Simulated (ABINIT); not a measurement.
# Mg2Si (Fm-3m): G0W0 with ABINIT, start to end, part 3 of 3

How does a plane-wave GW calculation on Mg2Si (Fm-3m) run from the first input to the gap?

ABINIT 10.8.3; PBEsol and many-body steps on it, plane waves. Known limits of the many-body steps: not at the basis limit; mesh may overstate the screening; coarse k mesh.

So far. Step 4 (Empty states on the mesh, 4×4×4 mesh, 240 bands): On this mesh the gap is 0.120 eV. Step 5 (Screening, 4×4×4 mesh, 232 bands, screening to 179.6 eV): Local fields lower ε∞ by 12 %.

### 6. Self-energy, 4×4×4 mesh, 232 bands, screening to 179.6 eV

The self-energy is evaluated for the states that the input lists, and the levels follow from it, in one-shot runs by the linearised quasiparticle equation.

This step: G0W0 on PBEsol, plane waves, norm-conserving pseudopotentials.

run.abi reads:

```
acell 3*1.0 Angstrom
rprim 
  -0.000000000000 3.175000000000 3.175000000000
  3.175000000000 -0.000000000000 3.175000000000
  3.175000000000 3.175000000000 -0.000000000000
ntypat 2
znucl 12 14
natom 3
typat 1 1 2
xred 
  0.250000000000 0.250000000000 0.250000000000
  0.750000000000 0.750000000000 0.750000000000
  0.000000000000 0.000000000000 0.000000000000
pp_dirpath "pseudos"
pseudos "Mg.upf, Si.upf"
ecut 38
ngkpt 4 4 4
nshiftk 1
shiftk 0 0 0
kptopt 1
chksymbreak 0
istwfk *1
occopt 1
irdwfk 1
optdriver 4
nband 232
gwcalctyp 0
ecutsigx 38
symsigma 1
nkptgw 8
kptgw 
  0.0000000000 0.0000000000 0.0000000000
  0.2500000000 0.0000000000 0.0000000000
  0.5000000000 0.0000000000 0.0000000000
  0.2500000000 0.2500000000 0.0000000000
  0.5000000000 0.2500000000 0.0000000000
  -0.2500000000 0.2500000000 0.0000000000
  0.5000000000 0.5000000000 0.0000000000
  -0.2500000000 0.5000000000 0.2500000000
bdgw 
  9 16
  9 16
  9 16
  9 16
  9 16
  9 16
  9 16
  9 16
ecuteps 6.6
irdscr 1
ppmodel 1
indata_prefix "in"
outdata_prefix "out"
tmpdata_prefix "tmp"
```

Started as:

```sh
OMP_NUM_THREADS=1 mpirun -n 4 abinit run.abi > log
```

Numbers of over 12 decimals in the logs are rounded to 6 here.

Log:

```text
.Version 10.8.3 of ABINIT. v10.8.2 released Aug 2026.

 Symmetries : space group Fm -3 m (#225); Bravais cF (face-center cubic)
[... echo of the input left out ...]
== DATASET  1 ==================================================================
-   mpi_nproc: 4, omp_nthreads: 1 (-1 if OMP is not activated)

--- !DatasetInfo
iteration_state: {dtset: 1, }
dimensions: {natom: 3, nkpt: 8, mband: 232, nsppol: 1, nspinor: 1, nspden: 1, mpw: 4909, }
cutoff_energies: {ecut:  38.0, pawecutdg:  -1.0, }
electrons: {nelect:   2.40000000E+01, charge:   0.00000000E+00, occopt:   1.00000000E+00, tsmear:   1.00000000E-02, }

 SIGMA: Calculation of the GW corrections

 Based on a program developped by R.W. Godby, V. Olevano, G. Onida, and L. Reining.
 Incorporated in ABINIT by V. Olevano, G.-M. Rignanese, and M. Torrent.
.Using double precision arithmetic ; gwpc =  8

[... cell and pseudopotentials left out ...]
--------------------------------------------------------------------------------

 ==== K-mesh for the wavefunctions ====
 Number of points in the irreducible wedge :     8
[... list of points left out ...]
 Together with 48 symmetry operations and time-reversal symmetry
 yields    64 points in the full Brillouin Zone.

 ==== Q-mesh for screening function ====
 Number of points in the irreducible wedge :     8
[... list of points left out ...]
 Together with 48 symmetry operations and time-reversal symmetry
 yields    64 points in the full Brillouin Zone.

 vcoul_init : cutoff-mode = AUXILIARY_FUNCTION
 q-points for optical limit:   1
     1)      0.000010    0.000020    0.000030
 setmesh: FFT mesh size selected  =    48x   48x   48
          total number of points  =       110592

 Number of electrons calculated from density =   24.0000; Expected =   24.0000
 average of density, n =  0.055559
 r_s =    1.6257
 omega_plasma =   22.7370 [eV]

 === KS Band Gaps ===
  >>>> For spin  1
   Minimum direct gap =   1.7933 [eV], located at k-point      :   0.0000  0.0000  0.0000
   Fundamental gap    =   0.1201 [eV], Top of valence bands at :   0.0000  0.0000  0.0000
                                       Bottom of conduction at :   0.5000  0.5000  0.0000
 SIGMA fundamental parameters:
 PLASMON POLE MODEL  1
 number of plane-waves for SigmaX                 4909
 number of plane-waves for SigmaC and W            339
 number of plane-waves for wavefunctions          4909
 number of bands                                   232
 number of independent spin polarizations            1
 number of spinorial components                      1
 number of k-points in IBZ                           8
 number of q-points in IBZ                           8
 number of symmetry operations                      48
 number of k-points in BZ                           64
 number of q-points in BZ                           64
 number of frequencies for dSigma/dE                 9
 frequency step for dSigma/dE [eV]                0.25
 number of omega for Sigma on real axis              0
 max omega for Sigma on real axis  [eV]           0.00
 zcut for avoiding poles [eV]                     0.10

 EPSILON^-1 parameters (SCR file):
 dimension of the eps^-1 matrix on file            339
 dimension of the eps^-1 matrix used               339
 number of plane-waves for wavefunctions          4909
 number of bands                                   232
 number of q-points in IBZ                           8
 number of frequencies                               2
 number of real frequencies                          1
 number of imag frequencies                          1

 matrix elements of self-energy operator (all in [eV])

 Perturbative Calculation

--- !SelfEnergy_ee
iteration_state: {dtset: 1, }
kpoint     : [   0.000,    0.000,    0.000, ]
spin       : 1
KS_gap     :    1.793
QP_gap     :    2.323
Delta_QP_KS:    0.530
data: !SigmaeeData |
     Band     E0 <VxcDFT>   SigX SigC(E0)      Z dSigC/dE  Sig(E)    E-E0       E
        9  -4.966  -9.793 -15.758   5.944   0.521  -0.919  -9.804  -0.011  -4.976
       10   4.163 -10.028 -11.342   0.469   0.754  -0.327 -10.665  -0.637   3.527
       11   4.163 -10.028 -11.342   0.469   0.754  -0.327 -10.665  -0.637   3.527
       12   4.163 -10.028 -11.342   0.469   0.754  -0.327 -10.665  -0.637   3.527
       13   5.957  -9.274  -5.137  -4.277   0.764  -0.309  -9.381  -0.107   5.850
       14   6.698  -9.568  -5.412  -4.003   0.762  -0.312  -9.452   0.116   6.814
       15   6.698  -9.568  -5.412  -4.003   0.762  -0.312  -9.452   0.116   6.814
       16   6.698  -9.568  -5.412  -4.003   0.762  -0.312  -9.452   0.116   6.814

--- !SelfEnergy_ee
iteration_state: {dtset: 1, }
kpoint     : [   0.250,    0.000,    0.000, ]
spin       : 1
KS_gap     :    2.052
QP_gap     :    2.658
Delta_QP_KS:    0.605
data: !SigmaeeData |
     Band     E0 <VxcDFT>   SigX SigC(E0)      Z dSigC/dE  Sig(E)    E-E0       E
        9  -4.422  -9.915 -15.629   5.518   0.599  -0.670 -10.032  -0.118  -4.540
       10   1.351  -9.575 -11.906   1.546   0.736  -0.360 -10.153  -0.578   0.773
[...]
--- !SelfEnergy_ee
iteration_state: {dtset: 1, }
kpoint     : [   0.500,    0.000,    0.000, ]
spin       : 1
KS_gap     :    1.931
QP_gap     :    2.529
Delta_QP_KS:    0.598
data: !SigmaeeData |
     Band     E0 <VxcDFT>   SigX SigC(E0)      Z dSigC/dE  Sig(E)    E-E0       E
[...]
--- !SelfEnergy_ee
iteration_state: {dtset: 1, }
kpoint     : [   0.250,    0.250,    0.000, ]
spin       : 1
KS_gap     :    2.458
QP_gap     :    3.095
Delta_QP_KS:    0.637
data: !SigmaeeData |
     Band     E0 <VxcDFT>   SigX SigC(E0)      Z dSigC/dE  Sig(E)    E-E0       E
[...]
--- !SelfEnergy_ee
iteration_state: {dtset: 1, }
kpoint     : [   0.500,    0.250,    0.000, ]
spin       : 1
KS_gap     :    2.418
QP_gap     :    2.984
Delta_QP_KS:    0.565
data: !SigmaeeData |
     Band     E0 <VxcDFT>   SigX SigC(E0)      Z dSigC/dE  Sig(E)    E-E0       E
[...]
--- !SelfEnergy_ee
iteration_state: {dtset: 1, }
kpoint     : [  -0.250,    0.250,    0.000, ]
spin       : 1
KS_gap     :    2.569
QP_gap     :    3.168
Delta_QP_KS:    0.599
data: !SigmaeeData |
     Band     E0 <VxcDFT>   SigX SigC(E0)      Z dSigC/dE  Sig(E)    E-E0       E
[...]
--- !SelfEnergy_ee
iteration_state: {dtset: 1, }
kpoint     : [   0.500,    0.500,    0.000, ]
spin       : 1
KS_gap     :    2.080
QP_gap     :    2.585
Delta_QP_KS:    0.505
data: !SigmaeeData |
     Band     E0 <VxcDFT>   SigX SigC(E0)      Z dSigC/dE  Sig(E)    E-E0       E
[...]
--- !SelfEnergy_ee
iteration_state: {dtset: 1, }
kpoint     : [  -0.250,    0.500,    0.250, ]
spin       : 1
KS_gap     :    5.308
QP_gap     :    5.655
Delta_QP_KS:    0.347
data: !SigmaeeData |
     Band     E0 <VxcDFT>   SigX SigC(E0)      Z dSigC/dE  Sig(E)    E-E0       E
[...]
12   1.470  -9.163 -11.205   1.330   0.744  -0.344  -9.693  -0.530   0.939
       13   6.778  -8.495  -4.661  -4.074   0.764  -0.309  -8.678  -0.184   6.594
       14   7.713  -9.770  -5.243  -4.498   0.754  -0.326  -9.749   0.021   7.734
       15   7.713  -9.770  -5.243  -4.498   0.754  -0.326  -9.749   0.021   7.734
       16   8.013  -8.765  -4.043  -4.735   0.754  -0.327  -8.775  -0.010   8.003

 New Fermi energy :        1.419164E-01 Ha ,    3.861741E+00 eV

 === QP Band Gaps ===
  >>>> For spin  1
   Minimum direct gap =   2.3231 [eV], located at k-point      :   0.0000  0.0000  0.0000
   Fundamental gap    =   0.6703 [eV], Top of valence bands at :   0.0000  0.0000  0.0000
                                       Bottom of conduction at :   0.5000  0.5000  0.0000

== END DATASET(S) ==============================================================
================================================================================

 -outvars: echo values of variables after computation  --------
           etotal      0.0000000000E+00
            nband         232
             nkpt           8
          spgroup         225
 [... the other variables as echoed above ...]

 Calculation completed.
```

It took 7 min on 4 MPI ranks of Arm Neoverse V1, shared host; peak memory 2.3 GiB; 28 min of CPU time.

Numbers from this step:

- G0W0 gap on the mesh: 0.6700 eV
- starting gap on the mesh: 0.1201 eV
- k of the valence top: 0, 0, 0
- k of the conduction bottom: 0.5, 0.5, 0
- Z at the valence top: 0.754
- Z at the conduction bottom: 0.777
- least direct G0W0 gap on the computed points: 2.323 eV

The gap on the mesh goes from 0.12 eV to 0.67 eV, a correction of +0.55 eV.

Limits: finite bands, cutoff and mesh; coarse k mesh. v1 is the top filled band, c1 the lowest empty one. The levels before and after the correction (eV, zero at the valence-band top of each column):

|  | conduction bottom | valence top |
| --- | --- | --- |
| Kohn-Sham | 0.12 | 0.00 |
| G0W0 | 0.67 | 0.00 |

|  | level | energy (eV) |
| --- | --- | --- |
| Kohn-Sham | Γ v3-v1 | 0.000 |
| Kohn-Sham | Γ c1 | 1.793 |
| Kohn-Sham | Γ c2-c3 | 2.534 |
| Kohn-Sham | (0.5 0.5 0) v3 | -4.455 |
| Kohn-Sham | (0.5 0.5 0) v2-v1 | -1.960 |
| Kohn-Sham | (0.5 0.5 0) c1 | 0.120 |
| Kohn-Sham | (0.5 0.5 0) c2 | 0.385 |
| Kohn-Sham | (0.5 0.5 0) c3 | 7.882 |
| G0W0 | Γ v3-v1 | 0.000 |
| G0W0 | Γ c1 | 2.323 |
| G0W0 | Γ c2-c3 | 3.287 |
| G0W0 | (0.5 0.5 0) v3 | -4.395 |
| G0W0 | (0.5 0.5 0) v2-v1 | -1.916 |
| G0W0 | (0.5 0.5 0) c1 | 0.670 |
| G0W0 | (0.5 0.5 0) c2 | 1.046 |
| G0W0 | (0.5 0.5 0) c3 | 8.315 |

### 7. Where the time went

Times are wall times on 4 MPI ranks of Arm Neoverse V1, shared host, good to a factor of about two.

| step | time | share | memory (GiB) |
| --- | --- | --- | --- |
| ground state | 12 s | 2 % | 0.34 |
| bands along the symmetry lines | 17 s | 2 % | 0.34 |
| empty states on the mesh | 2.5 min | 21 % | 5.3 |
| screening | 2.1 min | 17 % | 2.2 |
| self-energy | 7 min | 58 % | 2.3 |

### 8. Outcome

| Item | Value |
| --- | --- |
| PBEsol gap | 0.12 eV, indirect |
| G0W0 gap on the mesh | 0.67 eV |
| GW settings | 4×4×4 mesh, 232 bands, screening to 179.6 eV, Godby-Needs plasmon pole |
| known limits | not at the basis limit; mesh may overstate the screening; coarse k mesh |

In words: G0W0 moves the gap on the mesh from 0.12 eV to 0.67 eV (+0.55 eV), with Z of 0.75 and 0.78 at the edges. Local fields lower the RPA ε∞ on this mesh from 33.02 to 29.01. The dearest step here is «self-energy». Bands and cutoff are finite, so the gap is not at the basis limit. The miss can reach some tenths of an eV and take either sign; the mesh is an error of its own. The 4×4×4 mesh is coarse for this cell, which bears on the long-range parts of exchange and screening. The RPA ε∞ on this mesh reaches over 25; with a narrow direct gap a coarse mesh can overstate it, and the correction is then too small.

[Paths, hosts, dates, memory and timing lines, banners, echoed tables and standing remarks are left out of the program output.]

[Logs are printed without paths, hosts, clocks, repeated set-up lines and the standing remarks that a program may print on its own settings, such as how far it seeks lower states.]

[Runs of the session that timed out or met a known fault of the program may be left out.]

[Hosts, paths, dates, database ids (printed as entryN), source tags and the programs' standing remarks are cut or masked in the printed files.]

[G0W0 gaps are taken among the corrected bands and points alone; a level outside them can change the order at an edge.]

[Where the unnamed code stands beside ABINIT at settings called matched, ABINIT's density can come from a denser mesh and the files from another edition; pairs whose starting gaps differed by over 0.03 eV were left out, so agreement reads better than it is.]
